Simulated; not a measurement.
# CrCl3: the spin model worked by hand

Task: from a short table of exchange couplings for CrCl3, derive the molecular field and what follows from it.

Calculated with an electronic-structure code; LDA with U = 3.5 eV on Cr d; plane-wave spin-polarised DFT, collinear, default PAW files, exchange couplings from one run's states.

In doubt: couplings from runs with rigid moments are approximate, which bears on exchange couplings and what follows from them.

### Step 1. Starting point

It takes space group P-1 (No. 2, triclinic). Conventional cell: a = 5.996 Å, b = 5.996 Å, c = 6.290 Å, α = 98.59°, β = 98.71°, γ = 119.95°. Nearest to Cr lie 6 Cl at 2.35 Å. Nearest to Cl lie 2 Cr at 2.35 Å. Nearest to Cl lie 2 Cr at 2.35 Å. Farther neighbours and most contacts between anions are not listed.

### Step 2. Given

input.yaml

```yaml
crystal:
  lattice:
    - [5.9959697142, 0.0, 0.0]
    - [-2.9939539373, 5.1951073216, 0.0]
    - [-0.9521325814, -1.6335001831, 5.9990567184]
  atoms:
    - { symbol: Cr, position: [0.16669417, 0.83326796, 0.99999691], spin: 2.8 }
    - { symbol: Cr, position: [0.83330583, 0.16673204, 3.09e-06], spin: 2.8 }
    - { symbol: Cl, position: [0.07390778, 0.42990995, 0.77754879] }
    - { symbol: Cl, position: [0.5703443, 0.9256745, 0.22233403] }
    - { symbol: Cl, position: [0.78631975, 0.78664955, 0.77657974] }
    - { symbol: Cl, position: [0.21368025, 0.21335045, 0.22342026] }
    - { symbol: Cl, position: [0.4296557, 0.0743255, 0.77766597] }
    - { symbol: Cl, position: [0.92609222, 0.57009005, 0.22245121] }
magnetization:
  spin_polarized: true
kpoints:
  mp_grid: { grid: [6, 6, 6] }
  band_path:
    path:
      - [0.0, 0.0, 0.0]
      - [0.0, 0.0, 0.5]
      - [-0.5, 0.5, 0.0]
      - [0.0, 0.0, 0.0]
      - [0.0, -0.5, 0.0]
      - [-0.5, 0.0, 0.5]
      - [0.0, 0.0, 0.0]
    npoints: 11
hamiltonian:
  xc: lda
  hubbard:
    sites: [{ species: Cr, l: d, u_eff: 3.5, starting_ns: occupation_matrices }]
    projectors: ortho-atomic
scf:
  occupations: { method: fermi_dirac, width: 0.1 }
  lower_state_search: "off"
output:
  write_bands: true
  eigenstates:
    nscf_kmesh: { grid: [8, 8, 6] }
    top_band: c70
    exchange_couplings: { magnetic: [{ species: Cr }] }
checkpoint:
  read: ground.run
```

The run is started by

```bash
dft run input.yaml --threads 4 --pin off --max-ram 8192MiB --backend cpu --events-out ev --progress --plain --runs-dir out
```

Numbers of over 12 decimals in the logs are rounded to 6 here.

Output:

```text
[...]
k-point 0 ↑: bands = [... 31 lower, 1.7662, 1.9240, 2.1963, 2.2275, 2.3148, 2.5675, 2.5907, 4.9450, ... 7 higher]
  k-point 1 ↑: bands = [... 31 lower, 1.7382, 1.7708, 2.2021, 2.2332, 2.2920, 2.5650, 2.5795, 4.9647, ... 7 higher]
  k-point 2 ↑: bands = [... 31 lower, 1.7295, 1.7324, 2.1755, 2.2496, 2.3075, 2.5505, 2.5593, 4.9754, ... 7 higher]
  k-point 111 ↓: bands = [... 31 lower, 2.1814, 6.3917, 6.4215, 6.6316, 6.6398, 6.8937, 6.9506, 6.9689, ... 7 higher]
Occupation matrices written to <dir>
[key lines of the parts left out:]
SCF converged after 13 iterations
Magnetization: 6.0000 μB (38.0000 up, 32.0000 down)
Free energy (F): -12914.535036 eV
Fermi energy:    3.793649 eV
```

Wall time 45 min (4 threads of Arm Neoverse V2, shared host); peak memory 4 GiB.

This run about the ferromagnetic state, at constrained moments, gave the couplings below. The convention is E = −Σ J_ij e_i·e_j over ordered pairs of unit vectors, so every pair counts twice and J > 0 favours parallel moments. The Cr atoms that carry the moments see the same couplings, so one of them stands for all; s is +1 for neighbours whose moment is parallel in this state and −1 for opposed ones.

```tsv
distance (Å)	neighbours z	s	J (meV)
3.46	3	+1	4.18
6.00	6	+1	0.243
```

Shells beyond 6.00 Å are left out: from this cut on the running sum stays, over the next shells, within 2.5 % of the sum out to 11.8 Å, so closeness to the program's value is partly built in; the exercise shows the formula.

### Step 3. The molecular field

In mean field each spin sees h = 2 J₀ m along its own direction, with J₀ = Σ z s J (the 2 comes from counting each pair twice). For classical unit spins m = coth x − 1/x with x = h/k_BT, which is x/3 for small x, so order sets in at k_BT = 2 J₀/3.

| distance (Å) | z × s × J | term (meV) | running J₀ (meV) | 2 J₀/3k_B (K) |
| --- | --- | --- | --- | --- |
| 3.46 | 3 × (+1) × (4.18) | 12.5 | 12.5 | 97.0 |
| 6.00 | 6 × (+1) × (0.243) | 1.46 | 14.0 | 108 |

With k_B = 0.08617 meV/K: T = 2 × 14.00 / (3 × 0.08617) = 108 K. The program, summing all shells, gives 107 K.

### Step 4. Energies of other orders

The energy of a collinear order is −Σ z s J a spin, with the signs s of that order. Summed by program over every pair out to 11.8 Å, against the free energies of self-consistent runs at a smearing of 0.1 eV (meV a magnetic atom, above «ferro ++»; q in fractions of the reciprocal vectors of the smallest cell):

| typed order | from the couplings | self-consistent | largest moment (μB) |
| --- | --- | --- | --- |
| antiferro q=(1/2,1/2,0) +−−+ | 9.80 | 9.60 | 2.80 |
| antiferro q=(0,1/2,1/2) +−+− | 10.0 | 9.84 | 2.80 |
| antiferro +− | 24.7 | 23.5 | 2.78 |

### Step 5. What came out

* J₀ from the table: 14.0 meV
* mean-field temperature by hand: 108 K
* mean-field temperature of the program: 107 K

**Reading.** The table gives J₀ = 14.0 meV and a mean-field temperature of 108 K, 1.0 % from the program's value. Summed by distance, the neighbours at 3.46 Å support the order most, with 12.5 meV. The couplings miss the energies of the other orders by up to 5 %; leaving out the last 1 Å of pairs moves the sums by under 0.01 meV. Couplings as large as those listed do not join the spins in all three directions, so the real order hangs on weaker ones, and an isotropic model of layers or chains alone would not order above 0 K. Fluctuations lower the estimate: 40.0 K by Tyablikov, against 107 K in mean field.

To bear in mind: In sibling runs with other settings (the kind of rotation; 1 of 1 at rigid moments) this order has 98.9 K in mean field. This exercise is set only for crystals whose listed pairs give the program's mean-field value within 4 %, so that agreement is no test of the method. Temperatures are for classical spins of fixed length. The cell is a computed entry of a database, at its computed volume; whether it is the phase that this substance takes at low temperature was not checked, so the results belong to this structure alone. Left out of this account: 1 Monte Carlo run that failed a check (kept pairs that miss the full mean field or do not join the spins in all directions, a cold end out of equilibrium, or a doubtful anisotropy). The program's own search for lower states was off in the run that this rests on.

[Logs and program files are shortened in this print: banners, set-up blocks, solver, clock and traceback lines can be left out without a mark of their own.]

[Logs are printed without paths, hosts, clocks, repeated set-up lines and the standing remarks that a program may print on its own settings, such as how far it seeks lower states.]

[Hosts, paths, dates, database ids (printed as entryN), source tags and the programs' standing remarks are cut or masked in the printed files.]

[Where a cell is said to come from a database of computed structures, the database is the Materials Project.]
